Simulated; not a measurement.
# Dielectric function and optical constants of CdF2, part 2 of 2

Aim: the dielectric function of CdF2, and the optical constants that follow from it.

DFT, PBE, plane-wave PAW, default files, scalar-relativistic, independent-particle optical response without local fields.

So far. Step 2 (Ground state and bands): There is a gap, 3.10 eV on the path, so no carriers' term is needed. The cell is left with a pressure of 5.5 GPa, as it stands unrelaxed at this level.

### 3. Spectrum (continued)

From ε follow the optical constants at some laser and lamp lines:

| wavelength (nm) | n | k | R (%) | 1/α |
| --- | --- | --- | --- | --- |
| 1064 | 1.73 | 0.000 | 7.1 | over 1 mm |
| 532 | 1.76 | 0.000 | 7.6 | over 1 mm |
| 450 | 1.78 | 0.000 | 7.9 | over 1 mm |
| 365 | 1.84 | 0.000 | 8.7 | 71 µm |
| 308 | 1.96 | 0.069 | 10.6 | 352 nm |
| 248 | 1.89 | 0.292 | 10.5 | 67 nm |
| 193 | 1.76 | 0.374 | 9.3 | 41 nm |

Rows near the edge hang on the gap, which this functional as a rule makes too small, and phonon-assisted absorption is left out.

Through 1 µm of it, D65 light comes out colourless (x = 0.314, y = 0.330; 86 % transmitted).

The f-sum over the summed bands holds 16.1 of the cell's 34 electrons outside the frozen cores, 12 of which lie in bands more than 12 eV below the Fermi level, whose transitions come at higher energies. Up to 22 eV the strength has a mean oscillator energy of 11.7 eV, and these transitions give 75 % of ε∞ − 1 along x; the rest comes from higher ones.

### 4. Static response with local fields

Perturbation theory gives the static response with local fields and the functional's kernel, and it needs no empty bands.

This step: DFT, PBE, plane-wave PAW, default files, scalar-relativistic, static field response by perturbation theory with local fields.

The input, input.yaml:

```yaml
crystal:
  lattice:
    - [0.0, 2.694, 2.694]
    - [2.694, 0.0, 2.694]
    - [2.694, 2.694, 0.0]
  atoms:
    - { symbol: Cd, position: [0.0, 0.0, 0.0] }
    - { symbol: F, position: [0.75, 0.75, 0.75] }
    - { symbol: F, position: [0.25, 0.25, 0.25] }
kpoints:
  mp_grid: { grid: [7, 7, 7] }
scf:
  occupations: { method: fixed }
hamiltonian:
  xc: pbe
  pseudopotentials: { kind: paw }
dielectric: {}
```

Run with:

```bash
> dft run input.yaml --threads 4 --pin off --max-ram 8192MiB --backend cpu --events-out ev --progress --plain --runs-dir out
```

Numbers of over 12 decimals in the logs are rounded to 6 here.

Log:

```text
[...]
Crystal: 3 atoms, lattice volume = 39.104 Å³
Basis set: ecut = 420 eV, 749 PW (Γ), exchange–correlation on 54×54×54 points (8 copies of the dense FFT grid, shifted against one another)
Bands: 21, of which v1, the nominal top of the filled ones, is band 17 counted from 1 (16 counted from 0)
Symmetry: 48 space group operations
k-points: 40 of 343 (irreducible under 8 space group operations, time reversal used)
[...]
SCF iter   1: F=—  HF=-9872.134739 eV  |F-HF|=—  |Δ(HF+E_count)|=         —  Δρ=5.65e-4  dr2=2.01e-5  ethr=1.77e-3  ⟨swp⟩=4.2  Hψ=3026  notcnv=0  defer=59
[...]
SCF iter   7: F=-9872.135682 eV  HF=-9872.135682 eV  |F-HF|=1.64e-11  |Δ(HF+E_count)|=   1.69e-9  Δρ=4.81e-7  dr2=4.41e-11  ethr=1.00e-12  ⟨swp⟩=4.1  Hψ=3302  notcnv=0
SCF 1 converged in 7 iterations: F = -9872.135682 eV  dr2 = 4.41e-11
[...]
DFPT response loops at Γ: preconditioner auto → none (the input reference at scf.mixing.eps_inf says where Resta's filter doesn't serve); β = 0.50; Broyden in place of MSR1
SCF converged after 7 iterations
Free energy (F): -9872.135682 eV
[...]
Internal energy: -9872.135682 eV  (E = F + TS)
E sigma→0 (E₀):  -9872.135682 eV
Fermi energy:    6.384801 eV
[...]
--- Band table (eV; the first three rows and the last of 40) ---
  k-point 0: bands = [... 13 lower, 5.4665, 5.9462, 5.9462, 5.9462, 9.5444, 19.1451, 19.1451, 19.1451]
  k-point 1: bands = [... 13 lower, 5.3315, 5.7886, 5.9605, 5.9605, 10.2789, 18.2685, 19.4429, 19.4429]
  k-point 2: bands = [... 13 lower, 4.9840, 5.1225, 6.0046, 6.0046, 11.8352, 16.9434, 20.1726, 20.1726]
  k-point 39: bands = [... 13 lower, 4.6166, 5.1453, 5.8961, 6.3848, 14.4419, 17.4847, 17.8002, 19.3496]
--- Dielectric response (ions clamped): 1 representative field direction + reference, on 40 of 343 k-points (Σ response iterations 7) ---
  k mesh reduced under 8 symmetry operations, with k and −k counted as one. Each operation leaves every solved perturbation unchanged. A smaller set is not considered because the run solves the response to a homogeneous field
  ε∞ (high-frequency dielectric tensor):
        2.846973    -0.000000    -0.000000
        0.000000     2.846973    -0.000000
        0.000000     0.000000     2.846973
  Born effective charges Z* (e; rows j = field, columns β = displacement):
    site 0:
         2.46870   -0.00000   -0.00000
         0.00000    2.46870    0.00000
         0.00000   -0.00000    2.46870
    site 1:
        -1.23435    0.00000    0.00000
        -0.00000   -1.23435   -0.00000
         0.00000    0.00000   -1.23435
    site 2:
        -1.23435    0.00000    0.00000
        -0.00000   -1.23435   -0.00000
         0.00000    0.00000   -1.23435
  Z* charge neutrality: 5.729e-5 e pre-enforcement
  k-mesh period / interband length: 26.7 Å / 1.31 Å = 20.35 at k = (0.0000, 0.0000, 0.0000), direct gap 3.598 eV — 14 or more, which is no proof of convergence
```

Run time: 3.2 s. Hardware: 4 threads of Arm Neoverse V1, shared host; peak memory 0.39 GiB.

This step gave:

| Quantity | Value |
| --- | --- |
| electronic dielectric constant ε∞, mean over x, y and z (by symmetry where fewer were run) | 2.847 |

ε∞ with local fields:

```
2.85 0.00 0.00
0.00 2.85 0.00
0.00 0.00 2.85
```

Diagonal elements. Born, by row:

| atom | Z*xx (e) | Z*yy (e) | Z*zz (e) |
| --- | --- | --- | --- |
| Cd1 | 2.469 | 2.469 | 2.469 |
| F2 | -1.234 | -1.234 | -1.234 |
| F3 | -1.234 | -1.234 | -1.234 |

Mean Born charges are Cd +2.47 and F -1.23, against formal valences of +2 and -1. The largest lies a little above its ionic value.

### 5. Summary of results

```json
{
  "gap on the path": "3.10 eV",
  "least direct gap on the path": "3.60 eV",
  "electronic dielectric constant ε∞, mean over x, y and z (by symmetry where fewer were run) (independent particles)": "2.95",
  "absorption onset, first axis (α over 10⁴ cm⁻¹, or the direct gap if that lies higher)": "3.83 eV",
  "main peak of Im epsilon, first axis": "10.3 eV",
  "photocurrent from vertical transitions in a film 500 nm thick on a perfect mirror (two passes), AM1.5G, no front reflection, all carriers collected": "0.138 mA/cm²",
  "electronic dielectric constant ε∞, mean over x, y and z (by symmetry where fewer were run) (static response with local fields)": "2.85"
}
```

In words: At this level (PBE, independent particles) CdF2 has ε∞ = 2.95 (2.85 with local fields) and n = 1.72 at 1550 nm; absorption sets in near 3.8 eV, and Im ε peaks at 10.3 eV. The gap is indirect (3.10 eV), so absorption without phonons can begin only at the direct gap of 3.60 eV. The absorption coefficient passes 10⁴ cm⁻¹ at 3.83 eV, in the ultraviolet, so the visible is passed. Distinct maxima of Im ε, read by a parabola through the highest points, lie at 8.97 eV (1.4), 10.30 eV (3.0), 12.39 eV (2.6) and 13.80 eV (2.9). The f-sum over the summed bands holds 16.1 of the cell's 34 electrons outside the frozen cores, 12 of which lie in bands more than 12 eV below the Fermi level, whose transitions come at higher energies. Up to 22 eV the strength has a mean oscillator energy of 11.7 eV, and these transitions give 75 % of ε∞ − 1 along x; the rest comes from higher ones. Through 1 µm of it, D65 light comes out colourless (x = 0.314, y = 0.330; 86 % transmitted). With local fields and the functional's kernel the static response is 2.85 against 2.95 for independent particles (-3 %). In the base spectrum excitons and phonon-assisted transitions are missing, and so are local fields; PBE gaps are as a rule too small, which pulls the onset down and ε∞ up. In the base run ε includes the program's bounded estimate of what the bands above those summed add.

[Logs are printed without paths, hosts, clocks, repeated set-up lines and the standing remarks that a program may print on its own settings, such as how far it seeks lower states.]

[Hosts, paths, dates, database ids (printed as entryN), source tags and the programs' standing remarks are cut or masked in the printed files.]
